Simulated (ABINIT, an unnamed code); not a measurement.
# Quasiparticle gap of LiCl (P6_3mc) in ABINIT, part 3 of 3

Wanted: ground state, empty states, screening and self-energy for LiCl (P6_3mc).

ABINIT 10.8.3; LDA and many-body steps on it, plane waves. Known limits of the many-body steps: not at the basis limit; coarse k mesh.

So far. Step 4 (Empty states on the mesh, 3×3×2 mesh, 222 bands): On this mesh the gap is 5.518 eV. Step 5 (Screening, 3×3×2 mesh, 202 bands, screening to 176.9 eV): Local fields lower ε∞ by 16 %. On a Γ-centred mesh this coarse the value itself is usually too large, while a short band sum pulls it down.

## Step 6: Self-energy, 3×3×2 mesh, 202 bands, screening to 176.9 eV

The self-energy is evaluated for the states that the input lists, and the levels follow from it, in one-shot runs by the linearised quasiparticle equation.

This step: G0W0 on LDA, plane waves, norm-conserving pseudopotentials.

Input file run.abi:

```
acell 3*1.0 Angstrom
rprim 
  3.924882208329 0.000000000018 0.000000000000
  -1.962441104180 3.399047699266 0.000000000000
  0.000000000000 0.000000000000 6.357161000000
ntypat 2
znucl 3 17
natom 4
typat 1 1 2 2
xred 
  0.666666666667 0.333333333333 0.876017000000
  0.333333333333 0.666666666667 0.376017000000
  0.666666666667 0.333333333333 0.498984000000
  0.333333333333 0.666666666667 0.998984000000
pp_dirpath "pseudos"
pseudos "Li.upf, Cl.upf"
ecut 33
ngkpt 3 3 2
nshiftk 1
shiftk 0 0 0
kptopt 1
chksymbreak 0
istwfk *1
occopt 1
irdwfk 1
optdriver 4
nband 202
gwcalctyp 0
ecutsigx 33
symsigma 1
nkptgw 1
kptgw 
  0.0000000000 0.0000000000 0.0000000000
bdgw 
  8 12
ecuteps 6.5
irdscr 1
ppmodel 1
indata_prefix "in"
outdata_prefix "out"
tmpdata_prefix "tmp"
```

On the command line:

```
OMP_NUM_THREADS=1 mpirun -n 4 abinit run.abi > log
```

Numbers of over 12 decimals in the logs are rounded to 6 here.

The log of the run:

```text
.Version 10.8.3 of ABINIT. v10.8.2 released Aug 2026.

 Symmetries : space group P6_3 m c (#186); Bravais hP (primitive hexag.)
[... echo of the input left out ...]
== DATASET  1 ==================================================================
-   mpi_nproc: 4, omp_nthreads: 1 (-1 if OMP is not activated)

--- !DatasetInfo
iteration_state: {dtset: 1, }
dimensions: {natom: 4, nkpt: 6, mband: 202, nsppol: 1, nspinor: 1, nspden: 1, mpw: 5228, }
cutoff_energies: {ecut:  33.0, pawecutdg:  -1.0, }
electrons: {nelect:   2.00000000E+01, charge:   0.00000000E+00, occopt:   1.00000000E+00, tsmear:   1.00000000E-02, }

 SIGMA: Calculation of the GW corrections

 Based on a program developped by R.W. Godby, V. Olevano, G. Onida, and L. Reining.
 Incorporated in ABINIT by V. Olevano, G.-M. Rignanese, and M. Torrent.
.Using double precision arithmetic ; gwpc =  8

[... cell and pseudopotentials left out ...]
--------------------------------------------------------------------------------

 ==== K-mesh for the wavefunctions ====
 Number of points in the irreducible wedge :     6
[... list of points left out ...]
 Together with 12 symmetry operations and time-reversal symmetry
 yields    18 points in the full Brillouin Zone.

 ==== Q-mesh for screening function ====
 Number of points in the irreducible wedge :     6
[... list of points left out ...]
 Together with 12 symmetry operations and time-reversal symmetry
 yields    18 points in the full Brillouin Zone.

 vcoul_init : cutoff-mode = AUXILIARY_FUNCTION
 q-points for optical limit:   1
     1)      0.000010    0.000020    0.000030
 setmesh: FFT mesh size selected  =    36x   36x   64
          total number of points  =        82944

 Number of electrons calculated from density =   20.0000; Expected =   20.0000
 average of density, n =  0.034945
 r_s =    1.8975
 omega_plasma =   18.0322 [eV]

 === KS Band Gaps ===
  >>>> For spin  1
   Minimum direct gap =   5.5178 [eV], located at k-point      :   0.0000  0.0000  0.0000
   Fundamental gap    =   5.5178 [eV], Top of valence bands at :   0.0000  0.0000  0.0000
                                       Bottom of conduction at :   0.0000  0.0000  0.0000
 SIGMA fundamental parameters:
 PLASMON POLE MODEL  1
 number of plane-waves for SigmaX                 5203
 number of plane-waves for SigmaC and W            463
 number of plane-waves for wavefunctions          5203
 number of bands                                   202
 number of independent spin polarizations            1
 number of spinorial components                      1
 number of k-points in IBZ                           6
 number of q-points in IBZ                           6
 number of symmetry operations                      12
 number of k-points in BZ                           18
 number of q-points in BZ                           18
 number of frequencies for dSigma/dE                 9
 frequency step for dSigma/dE [eV]                0.25
 number of omega for Sigma on real axis              0
 max omega for Sigma on real axis  [eV]           0.00
 zcut for avoiding poles [eV]                     0.10

 EPSILON^-1 parameters (SCR file):
 dimension of the eps^-1 matrix on file            463
 dimension of the eps^-1 matrix used               463
 number of plane-waves for wavefunctions          5203
 number of bands                                   202
 number of q-points in IBZ                           6
 number of frequencies                               2
 number of real frequencies                          1
 number of imag frequencies                          1

 matrix elements of self-energy operator (all in [eV])

 Perturbative Calculation

--- !SelfEnergy_ee
iteration_state: {dtset: 1, }
kpoint     : [   0.000,    0.000,    0.000, ]
spin       : 1
KS_gap     :    5.518
QP_gap     :    8.667
Delta_QP_KS:    3.150
data: !SigmaeeData |
     Band     E0 <VxcDFT>   SigX SigC(E0)      Z dSigC/dE  Sig(E)    E-E0       E
        8  -1.808 -14.293 -18.667   1.902   0.804  -0.243 -16.281  -1.988  -3.797
        9  -1.808 -14.293 -18.667   1.902   0.804  -0.243 -16.281  -1.988  -3.797
       10  -1.790 -14.304 -18.616   1.872   0.805  -0.243 -16.268  -1.963  -3.753
       11   3.728  -7.876  -3.504  -2.989   0.858  -0.166  -6.690   1.186   4.914
       12   6.014  -8.461  -3.676  -3.106   0.854  -0.171  -7.027   1.435   7.449

== END DATASET(S) ==============================================================
================================================================================

 -outvars: echo values of variables after computation  --------
           etotal      0.0000000000E+00
            nband         202
             nkpt           6
          spgroup         186
 [... the other variables as echoed above ...]

 Calculation completed.
```

This step gave:

| Quantity | Value |
| --- | --- |
| G0W0 gap on the points computed | 8.667 eV |
| starting gap on the mesh | 5.518 eV |
| k of the valence top | 0, 0, 0 |
| k of the conduction bottom | 0, 0, 0 |
| Z at the valence top | 0.805 |
| Z at the conduction bottom | 0.858 |
| least direct G0W0 gap on the computed points | 8.667 eV |

The gap on the mesh goes from 5.52 eV to 8.67 eV, a correction of +3.15 eV.

Limits: finite bands, cutoff and mesh; coarse k mesh. v1 is the top filled band, c1 the lowest empty one. Levels before and after the correction, in eV, zero at the valence-band top of each column:

```tsv
	conduction bottom	valence top
Kohn-Sham	5.52	0.00
G0W0	8.67	0.00
```

```tsv
	level	energy (eV)
Kohn-Sham	Γ v3-v2	-0.019
Kohn-Sham	Γ v1	0.000
Kohn-Sham	Γ c1	5.518
Kohn-Sham	Γ c2	7.804
G0W0	Γ v3-v2	-0.044
G0W0	Γ v1	0.000
G0W0	Γ c1	8.667
G0W0	Γ c2	11.202
```

## Step 8: Summary of results

| Item | Value |
| --- | --- |
| LDA gap | 5.52 eV, direct |
| G0W0 gap on the mesh | 8.67 eV |
| GW settings | 3×3×2 mesh, 202 bands, screening to 176.9 eV, Godby-Needs plasmon pole |
| known limits | not at the basis limit; coarse k mesh |

G0W0 moves the gap on the mesh from 5.52 eV to 8.67 eV (+3.15 eV), with Z of 0.81 and 0.86 at the edges. Local fields lower the RPA ε∞ on this mesh from 2.90 to 2.44; a Γ-centred mesh this coarse tends to raise both, most where the direct gap is narrow, while a short band sum lowers them. Only 1 of the mesh's irreducible points was corrected, so a valley elsewhere could overtake. The dearest step here is «empty states on the mesh». Bands and cutoff are finite, so the gap is not at the basis limit. The miss can reach some tenths of an eV and take either sign; the mesh is an error of its own. In the G0W0 run levels were corrected at 1 k point alone, so a gap called «on the mesh» is the least over those, and an edge elsewhere would be missed. The 3×3×2 mesh is coarse for this cell, which bears on the long-range parts of exchange and screening.

[Paths, hosts, dates, memory and timing lines, banners, echoed tables and standing remarks are left out of the program output.]

[Logs are printed without paths, hosts, clocks, repeated set-up lines and the standing remarks that a program may print on its own settings, such as how far it seeks lower states.]

[Runs of the session that timed out or met a known fault of the program may be left out.]

[Hosts, paths, dates, database ids (printed as entryN), source tags and the programs' standing remarks are cut or masked in the printed files.]

[G0W0 gaps are taken among the corrected bands and points alone; a level outside them can change the order at an edge.]

[Where the unnamed code stands beside ABINIT at settings called matched, ABINIT's density can come from a denser mesh and the files from another edition; pairs whose starting gaps differed by over 0.03 eV were left out, so agreement reads better than it is.]
